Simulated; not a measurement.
# Charge state +1 of H_i (antibonding, by N) in Ca3Al2N4 (C2/c), part 2 of 2

One charge state (+1) of a hydrogen interstitial in Ca3Al2N4 (C2/c), run in a cell of 72 host atoms with 1 H put in.

Plane-wave PAW DFT, PBEsol and LDA; relaxation and single points of a defect supercell at fixed charge in a uniform background.

So far: The structure; Relaxing the atoms, PBEsol.

### 2. Relaxing the atoms, PBEsol (continued)

Level of this step: plane-wave PAW DFT, PBEsol; relaxation of all atoms of a defect supercell at fixed charge in a uniform background; PAW set soft_1.

Step by step:

| step | energy less that of the first step (eV) | largest force component (eV/Å) |
| --- | --- | --- |
| 1 | 0.0000 | 4.3407 |
| 2 | -1.7659 | 1.0091 |
| 3 | -2.2140 | 1.1628 |
| 4 | -2.3724 | 0.3746 |
| 5 | -2.4785 | 0.4712 |
| 6 | -2.4979 | 1.3007 |
| 7 | -2.5751 | 0.2063 |
| 8 | -2.6146 | 0.2095 |
| 9 | -2.6317 | 0.6548 |
| 10 | -2.6393 | 0.4053 |
| 11 | -2.6527 | 0.0592 |
| 12 | -2.6535 | 0.0106 |

The atoms that moved most (Å, from the sites as typed, ahead of the random displacement, the mean shift of all atoms taken out):

| atom | dx | dy | dz | length |
| --- | --- | --- | --- | --- |
| H73 | -0.642 | 0.755 | 0.498 | 1.109 |
| Ca3 | -0.006 | -0.013 | 0.369 | 0.369 |
| Ca21 | 0.136 | -0.017 | -0.044 | 0.144 |
| N41 | -0.020 | -0.057 | -0.131 | 0.144 |
| Ca20 | -0.002 | 0.071 | -0.104 | 0.126 |
| Ca16 | 0.051 | -0.077 | 0.010 | 0.093 |
| Al31 | -0.072 | -0.007 | -0.041 | 0.083 |
| Ca5 | 0.002 | -0.023 | -0.064 | 0.068 |

The largest force component ends at 0.0106 eV/Å, within the tolerance of 0.02 eV/Å. The energy fell by 2.65 eV, counted from the randomly displaced start.

Neighbours of H73 at the end:

| atom | distance (Å) |
| --- | --- |
| N41 | 1.035 |
| Ca3 | 2.295 |
| Ca21 | 2.337 |
| Ca20 | 2.410 |
| Al31 | 2.468 |
| Al25 | 2.503 |
| N71 | 3.024 |
| N56 | 3.102 |
| N51 | 3.159 |

### 3. Single point

The relaxed structure is kept and the sampling changed to a 2×2×2 shifted mesh. This run also reports how far each state near the gap is spread.

The sampling is now a 2×2×2 shifted mesh.

qp1.point/input.yaml reads:

```yaml
crystal:
  checkpoint: "../qp1.relax.run"
  host: checkpoint
total_charge: 1
basis:
  ecutwfc: 420
  xc_grid: 2
hamiltonian:
  xc: pbesol
  pseudopotentials: { kind: paw, paw: { folder: soft_1 }, xc_functional: pbe }
kpoints:
  mp_grid: { grid: [2, 2, 2], shift: [0.5, 0.5, 0.5] }
scf:
  occupations: { method: fermi_dirac, width: 0.01 }
  max_iter: 100
output:
  forces: true
  eigenvalues: true
  charged_corrections:
    epsilon: [[5.63, 0.0, 0.04], [0.0, 5.68, 0.0], [0.04, 0.0, 5.48]]
    static_epsilon: [[16.38, 0.0, -0.46], [0.0, 16.13, 0.0], [-0.46, 0.0, 22.65]]
    defect_position: [0.416075, 0.600323, 0.369555]
  eigenstates: { localisation: true }
  populations: true
  band_densities: [{ bands: [v1, v1] }, { bands: [c1, c1] }]
  write_density: true
  write_potential: true
  volumetric_format: npy
  elf: true
checkpoint:
  read: "../qp1.relax.run"
  write: "../qp1.point.run"
  compress: false
  write_wavefunctions: false
  write_every: 100000
```

On the command line:

```
$ dft run input.yaml --threads 4 --pin off --max-ram 7536MiB --backend cpu --events-out ev --progress --plain --runs-dir out
```

Numbers of over 12 decimals in the logs are rounded to 6 here.

Output:

```text
[...]
crystal.checkpoint: the structure is that of <dir>, a `relax` run, at its step 12: its result, under pbesol at a charge of 1 e; 73 atoms read, 0 with a starting moment; crystal.structure_sha256 for this input is
[...]
Crystal: 73 atoms, lattice volume = 943.400 Å³
Basis set: ecut = 420 eV, 18479 PW (Γ), exchange–correlation on 144×160×180 points (8 copies of the dense FFT grid, shifted against one another)
Bands: 297, of which v1, the nominal top of the filled ones, is band 224 counted from 1 (223 counted from 0)
Symmetry: 1 space group operations
[...]
k-points: 4 of 8 (time reversal used)
[...]
Stability of the state it starts from, as read at its close in the unpolarized treatment: not read negative (Ritz values of 1 − χ₀K, real part plus size of imaginary part, from 1.1 to 1.4, by its mixing steps under no symmetry)
[...]
iter 1 solved again at ethr=7.16e-7 eV; its pass at ethr=3.10e-3 eV (dr2=3.21e-3 eV) is discarded
SCF iter   1: F=—  HF=-63666.620282 eV  |F-HF|=—  |Δ(HF+E_count)|=         —  Δρ=8.03e-4  dr2=6.11e-3  ethr=7.16e-7  ⟨swp⟩=12.0  Hψ=8561  notcnv=0  defer=2
eigensolver tolerance schedule calibrated: the retry pair's looser diagonalisation under-reported the residual by θ = 0.47 (0.13/decade); [...]
[...]
SCF iter   2: F=—  HF=-63666.619069 eV  |F-HF|=—  |Δ(HF+E_count)|=   1.21e-3  Δρ=3.92e-4  dr2=8.33e-4  ethr=7.16e-7  ⟨swp⟩=2.0  Hψ=1908  notcnv=0  defer=47
[...]
SCF iter   7: F=-63666.618747 eV  HF=-63666.618747 eV  |F-HF|=2.26e-8  |Δ(HF+E_count)|=   3.70e-8  Δρ=2.02e-6  dr2=4.00e-8  ethr=1.31e-11  ⟨swp⟩=13.8  Hψ=8288  notcnv=0
SCF 1 converged in 7 iterations: F = -63666.618747 eV  dr2 = 4.00e-8
[...]
SCF converged after 7 iterations
Free energy (F): -63666.618747 eV
[...]
Internal energy: -63666.618747 eV  (E = F + TS)
E sigma→0 (E₀):  -63666.618747 eV
Fermi energy:    9.746664 eV
[...]
--- Forces (eV/Å), atoms counted from 1 ---
  atom   1  Ca     0.00131142     0.00568247    -0.00331106
  atom   2  Ca     0.01347962     0.00880962    -0.01081606
  atom   3  Ca     0.00944369     0.00397695    -0.01545887
  [... 9 atoms left out ...]
  atom  13  Ca     0.01135838    -0.00041963     0.00712699
  [... 6 atoms left out ...]
  atom  20  Ca    -0.00212822    -0.01304322     0.01249405
  atom  21  Ca    -0.00099946     0.01175775     0.00799604
  [... 3 atoms left out ...]
  atom  25  Al    -0.00623531    -0.00568809     0.00636985
  [... 5 atoms left out ...]
  atom  31  Al     0.00681670     0.00316585     0.00725323
  [... 9 atoms left out ...]
  atom  41  N      0.00949456    -0.00045014    -0.00263806
  [... 14 atoms left out ...]
  atom  56  N      0.00710953     0.01716438    -0.00155191
  [... 12 atoms left out ...]
  atom  69  N     -0.00932983     0.02087866    -0.00373162
  [... 3 atoms left out ...]
  atom  73  H     -0.00279426     0.00489831    -0.00243844
  max |Σ_I F_I| component: 9.15e-6 eV/Å
[...]
F Makov-Payne    = n/a  (the rows are of the electrons' constant alone; dft place-levels tells what screens the charge)
[...]
--- Band table (eV) ---
[...]
[... further k-points left out ...]
--- Löwdin populations: 73 sites ---
  site symbol       q [e]
     0     Ca      8.3123
     1     Ca      8.3104
     2     Ca      8.3074
  [... 9 atoms left out ...]
    12     Ca      8.2724
  [... 6 atoms left out ...]
    19     Ca      8.3050
    20     Ca      8.2888
  [... 3 atoms left out ...]
    24     Al      2.3179
  [... 5 atoms left out ...]
    30     Al      2.3244
  [... 9 atoms left out ...]
    40      N      6.0691
  [... 14 atoms left out ...]
    55      N      6.2804
  [... 12 atoms left out ...]
    68      N      6.2980
  [... 3 atoms left out ...]
    72      H      0.8342
  spilling = 0.020120 (of n_electrons = 448.000000)
--- Band densities, each state counted as filled ---
  window                                       electrons  max residual (eV)  cut levels
  bands: [v1, v1]                               2.000000             1.6e-9           0
  bands: [c1, c1]                               2.000000             2.7e-4           0
```

Run time: 75 s. Hardware: 4 threads of Arm Neoverse V2, shared host; peak memory 4.9 GiB.

The column dr2 measures how far the density is from self-consistency, as an energy; F and HF (Harris–Foulkes) agree once it is small.

Under PBEsol at a 2×2×2 shifted mesh the largest force component on this structure is 0.04 eV/Å.

From eigenstates.tsv, first k-point; energies on the run's zero. The participation number counts the atoms that a state is spread over, of 73; bands count from 0.

| spin | band | energy (eV) | occupation | participation | largest share on | share |
| --- | --- | --- | --- | --- | --- | --- |
| both | 218 | 8.162 | 2.00 | 37.1 | N53 | 0.06 |
| both | 219 | 8.190 | 2.00 | 33.9 | N46 | 0.07 |
| both | 220 | 8.217 | 2.00 | 36.0 | N61 | 0.05 |
| both | 221 | 8.236 | 2.00 | 31.6 | N70 | 0.06 |
| both | 222 | 8.287 | 2.00 | 30.3 | N70 | 0.07 |
| both | 223 | 8.350 | 2.00 | 23.9 | N47 | 0.08 |
| both | 224 | 11.086 | 0.00 | 35.7 | H73 | 0.09 |
| both | 225 | 11.405 | 0.00 | 35.1 | H73 | 0.09 |
| both | 226 | 11.624 | 0.00 | 42.2 | Ca3 | 0.05 |
| both | 227 | 11.641 | 0.00 | 45.0 | Ca17 | 0.06 |
| both | 228 | 11.728 | 0.00 | 48.3 | Ca2 | 0.05 |

Under PBEsol at the first k-point of a 2×2×2 shifted mesh, the highest filled state is spread over 24 of 73 atoms, and the lowest empty one, 2.74 eV above it, is spread over 36 of 73 atoms.

Valence electrons by atom (Löwdin), nearest atoms first, with the excess over far atoms of the same element, which can also hold differences between inequivalent host sites (the log counts sites from 0):

| atom | distance from the centre (Å) | electrons | excess |
| --- | --- | --- | --- |
| N41 | 1.05 | 6.069 | -0.227 |
| H73 | 1.11 | 0.834 | - |
| Ca21 | 1.77 | 8.289 | -0.007 |
| Ca13 | 2.18 | 8.272 | -0.024 |
| Al25 | 2.40 | 2.318 | -0.054 |
| N69 | 2.68 | 6.298 | 0.002 |
| Ca3 | 3.00 | 8.307 | 0.011 |
| Al31 | 3.01 | 2.324 | -0.048 |

Smooth density of the highest filled band in the ac plane at fractional y = 0.600, through the centre, with atoms of Ca and Al and N and H within 0.45 Å of it.

Ten steps, logarithmic in the rise over the least value, from '_' (0.000 Å⁻³) to '@' (0.061 Å⁻³), each cell a mean:
```
....____..__________......______......______..::------::
______..::::..______________________________..........__
________..--::..__..............________....::::..______
____..........____..::--==++==--::..____..::======::..__
..__::--======::....::--++####++==::......::==******++--
--..::++##%%%%**--::..::--++****==--::..__..::--++%%%%**
==::..--**%%@@@@**--......::--==----..______....::==**++
::::..__--++####++::..______..........______........::--
____________..::....____........________....::--::..____
..______________________..::----::..____..--==****++::..
::..________________....__::--==--::..__..--++##@@%%++::
::....______________::::..__..::--::..____..--++##%%**--
::......____________......______......______..--==++++--
....__..::::..________________________________....::::::
________..::::..____________________________..........__
__________..__________......______________..::====--..__
______..::::..________......______________..--++****==::
::____::--++++--::________....______________..--++****==
::..__..--**####++::..________________________..::======
....____..--++**++--::__________________________........
____________..::--::..______....________..::::--::..____
..________________________..::::::..____..--==****==....
::....______________________..------..__..::==##%%%%==::
--::..____________........____..::::::..__..--++####++--
```
Columns run along a (9.9 Å), rows up along c (13.3 Å). Atoms in or near the plane, at fractional coordinates: Ca at (0.17, 0.43), Ca at (0.17, 0.93), Ca at (0.39, 0.48), Ca at (0.39, 0.97), Al at (0.46, 0.16), Al at (0.45, 0.66), N at (0.89, 0.29), N at (0.89, 0.79), H at (0.54, 0.34).

Smooth density of the lowest empty band in the ac plane at fractional y = 0.600, through the centre, with atoms of Ca and Al and N and H within 0.45 Å of it.

Ten steps, logarithmic in the rise over the least value, from '0' (0.000 Å⁻³) to '9' (0.078 Å⁻³), each cell a mean:
```
0012100001333333333221100000
0001222100111344444332100000
0111122200000234444332100000
0111002210000123344321011000
0011001221000101233320023100
1100110012100121001110012232
2221023200100122211100000012
2333102221000012222100000001
2233322111211001122110001000
1222334431232211112211001210
0122223465443111111221001320
0122101135763332210112100110
0134312235655776654311100000
1024445433324788877542100011
1222334322222689998753100011
2222102221134469999863143001
3221110233215656899874267433
5431132113322553467765146565
5553134411221133213443202135
4554212321100012221111000002
2344320011111011221110000001
1222222101122111111110000000
0111112232221100000110001110
0111111133331011111111000111
```
Columns run along a (9.9 Å), rows up along c (13.3 Å). Atoms in or near the plane, at fractional coordinates: Ca at (0.17, 0.43), Ca at (0.17, 0.93), Ca at (0.39, 0.48), Ca at (0.39, 0.97), Al at (0.46, 0.16), Al at (0.45, 0.66), N at (0.89, 0.29), N at (0.89, 0.79), H at (0.54, 0.34).

Valence density in the ac plane at fractional y = 0.600, through the centre, with atoms of Ca and Al and N and H within 0.45 Å of it. It is the smooth field of the valence electrons, not physical close to the nuclei.

Ten steps, logarithmic in the rise over the least value, from '_' (0.0 e/Å³) to '@' (5.0 e/Å³), each cell a mean:
```
==--++####**--..::**%%@@%%**::................::--======
::--++%%@@@@%%++::::==****++::__________............::::
__..--**@@@@@@##==::----==--::..________..::------::....
......::++####**==::--==++++==::..______..--==****++--::
--::::::----==--::::--==******==--........--++##%%%%##==
==------++****++==------==++++==--::::::::::--**%%%%%%**
==--::--++**####**==--::::--==----::::::::::::--++****++
--::::::--++******++==::....::::::..........::::----====
::::....::::--======----::------::..____....::--==----::
::............::--==--::----====--::..__..::--++****++==
--::..........--++####**==----====--::......--++##%%##++
==--::--::....::++%%@@@@##==::------::......::--++####**
====++####**--..::++##%%##++::................::--======
::--**%%@@@@%%++....--====--..__________............::::
__..--##@@@@@@##--::::------::..________..::----::::..__
......::++####**--::--==++++++++--..____..--==****++--::
--::::::--====--::::--==++******==::____..--++##%%%%##++
==------++++**++==------==++++==--::..__..::--**%%%%%%**
==--::--++**####**==--::::------::..______..::--++**##**
--::::::--++******++==::....::::::..______....::----====
::::....::::--======----::------::..______..::--==----::
::............::::----::----====--::..____..--++****++==
--::..........::==****++------====--::..__..--++######++
==--::::::....::++%%@@@@##==::------::......::--++####**
```
Columns run along a (9.9 Å), rows up along c (13.3 Å). Atoms in or near the plane, at fractional coordinates: Ca at (0.17, 0.43), Ca at (0.17, 0.93), Ca at (0.39, 0.48), Ca at (0.39, 0.97), Al at (0.46, 0.16), Al at (0.45, 0.66), N at (0.89, 0.29), N at (0.89, 0.79), H at (0.54, 0.34).

### 4. Single point on the relaxed structure, LDA

LDA on the same structure is run to see how far the result rests on the functional, though not on the errors that semilocal functionals share; the sampling changes too, to one point at (¼, ¼, ¼), so differences hold both changes.

The sampling is now one point at (¼, ¼, ¼).

qp1.lda/input.yaml reads:

```yaml
crystal:
  checkpoint: "../qp1.relax.run"
  host: checkpoint
total_charge: 1
basis:
  ecutwfc: 420
  xc_grid: 2
hamiltonian:
  xc: lda
  pseudopotentials: { kind: paw, paw: { folder: soft_1 }, xc_functional: pbe }
kpoints:
  mp_grid: { grid: [1, 1, 1], shift: [0.25, 0.25, 0.25] }
scf:
  occupations: { method: fermi_dirac, width: 0.01 }
  max_iter: 100
output:
  forces: true
  eigenvalues: true
  charged_corrections:
    epsilon: [[5.63, 0.0, 0.04], [0.0, 5.68, 0.0], [0.04, 0.0, 5.48]]
    static_epsilon: [[16.38, 0.0, -0.46], [0.0, 16.13, 0.0], [-0.46, 0.0, 22.65]]
    defect_position: [0.416075, 0.600323, 0.369555]
checkpoint:
  write: "../qp1.lda.run"
  compress: false
  write_wavefunctions: false
  write_every: 100000
```

Output:

```text
[...]
Crystal: 73 atoms, lattice volume = 943.400 Å³
Basis set: ecut = 420 eV, 18479 PW (Γ), exchange–correlation on 144×160×180 points (8 copies of the dense FFT grid, shifted against one another)
Bands: 297, of which v1, the nominal top of the filled ones, is band 224 counted from 1 (223 counted from 0)
Symmetry: 1 space group operations
[...]
k-points: 1
[...]
SCF iter   1: F=—  HF=-62854.135340 eV  |F-HF|=—  |Δ(HF+E_count)|=         —  Δρ=6.10e-2  dr2=5.83e1  ethr=3.10e-3  ⟨swp⟩=6.0  Hψ=1186  notcnv=0  defer=52
[...]
SCF iter   5: F=—  HF=-62831.671272 eV  |F-HF|=—  |Δ(HF+E_count)|=   2.89e-2  Δρ=1.34e-3  dr2=1.76e-2  ethr=4.11e-5  ⟨swp⟩=2.0  Hψ=435  notcnv=0  defer=28
[...]
E sigma→0 (E₀):  -62831.669293 eV
Fermi energy:    9.493829 eV
[...]
--- Forces (eV/Å), atoms counted from 1 ---
  atom   1  Ca    -0.01019114    -0.03226780     0.00496555
  atom   2  Ca    -0.00411650    -0.03808588     0.00662107
  atom   3  Ca    -0.00417257    -0.03121581     0.07773240
  [... 9 atoms left out ...]
  atom  13  Ca     0.00113044     0.00668029    -0.00297756
  [... 6 atoms left out ...]
  atom  20  Ca    -0.00529405     0.06914767    -0.01445513
  atom  21  Ca     0.04284126    -0.02602926    -0.01729227
  [... 3 atoms left out ...]
  atom  25  Al    -0.00611745    -0.04406092     0.00542287
  [... 5 atoms left out ...]
  atom  31  Al    -0.00833856     0.01772113    -0.03826656
  [... 9 atoms left out ...]
  atom  41  N     -0.14950021    -0.06412100    -0.00340391
  [... 14 atoms left out ...]
  atom  56  N     -0.05323582    -0.08185648    -0.05190343
  [... 12 atoms left out ...]
  atom  69  N      0.03182057    -0.06215295     0.03636289
  [... 3 atoms left out ...]
  atom  73  H      0.01144283     0.00505997     0.00711810
  max |Σ_I F_I| component: 3.00e-6 eV/Å
[...]
--- Band table (eV) ---
[...]
[key lines of the parts left out:]
SCF converged after 12 iterations
Free energy (F): -62831.669293 eV
```

The job ended after 18 s (4 threads; peak memory 1.6 GiB; 69 s of CPU time).

Under LDA at one point at (¼, ¼, ¼) the largest force component on this structure is 0.16 eV/Å, so it isn't at rest in these settings. Filled and empty levels lie 2.68 eV apart, against 2.72 eV under PBEsol at the same k-points.

From the caveats of place-levels on the PBEsol run of this state at a 2×2×2 shifted mesh, each cut to its opening words:

- charge +1: it parts from the run at its places by a charge that spreads by about 2.5 Å along one vector (1.5 Å or more is wide), by its potential at epsilon [[5.63, 0, [...]
- charge +1: its displacements don't fall off away from the defect: farther atoms stand 0.023 Å off the host's places

### 5. What came out

```
charge                                                                 : +1
total moment                                                           : none, the run has no spin polarisation
energy gained in the first finished relaxation of this state as set up : 2.65 eV, from the start as set up
largest displacement from the places given at the start (PBEsol)       : 1.11 Å
neighbours of H73 (PBEsol)                                             : N 1.03, Ca 2.29, Ca 2.34, Ca 2.41, Al 2.47, Al 2.50 Å
highest filled state at the first k-point                              : spread over 24 of 73 atoms
lowest empty state at the first k-point                                : 2.74 eV above it, spread over 36 of 73 atoms
```

In words: At charge +1 the cell relaxes by 2.65 eV from its start (a figure that depends in part on that start) in its first finished relaxation; after the last one (PBEsol) atoms stand up to 1.11 Å from the places given at the start; at the first k-point the highest filled state is spread over 24 of 73 atoms and the lowest empty one lies 2.74 eV above it. place-levels (PBEsol) holds charge +1 at 0 μB, and puts (+1/0) at 2.32 eV (no change of the lowest state) above the valence top, with a gap of 2.49 eV. The energy fell by 2.654 eV from the randomly displaced start; against the sites as typed, H73 ends farthest off, by 1.11 Å, once the mean shift is taken out. H73 ends 1.11 Å from where it was put, so the defect's name tells the start alone. Against a neutral run at the same places, place-levels reads the difference in charge as wide (2.49 Å where it is widest against the cell, wide from 1.46 Å); the carrier so read can be that of either run. Keep in mind: PBEsol makes the gap too small and tends to spread out bound carriers.

[Logs are printed without paths, hosts, clocks, repeated set-up lines and the standing remarks that a program may print on its own settings, such as how far it seeks lower states.]

[Hosts, paths, dates, database ids (printed as entryN), source tags and the programs' standing remarks are cut or masked in the printed files.]

[A defect's name tells the site on which it was built; relaxed atoms can leave that site.]

[For some hosts the program warned that the k-mesh of the response run may be too coarse for force constants and the static dielectric constant; such warnings are not shown here.]
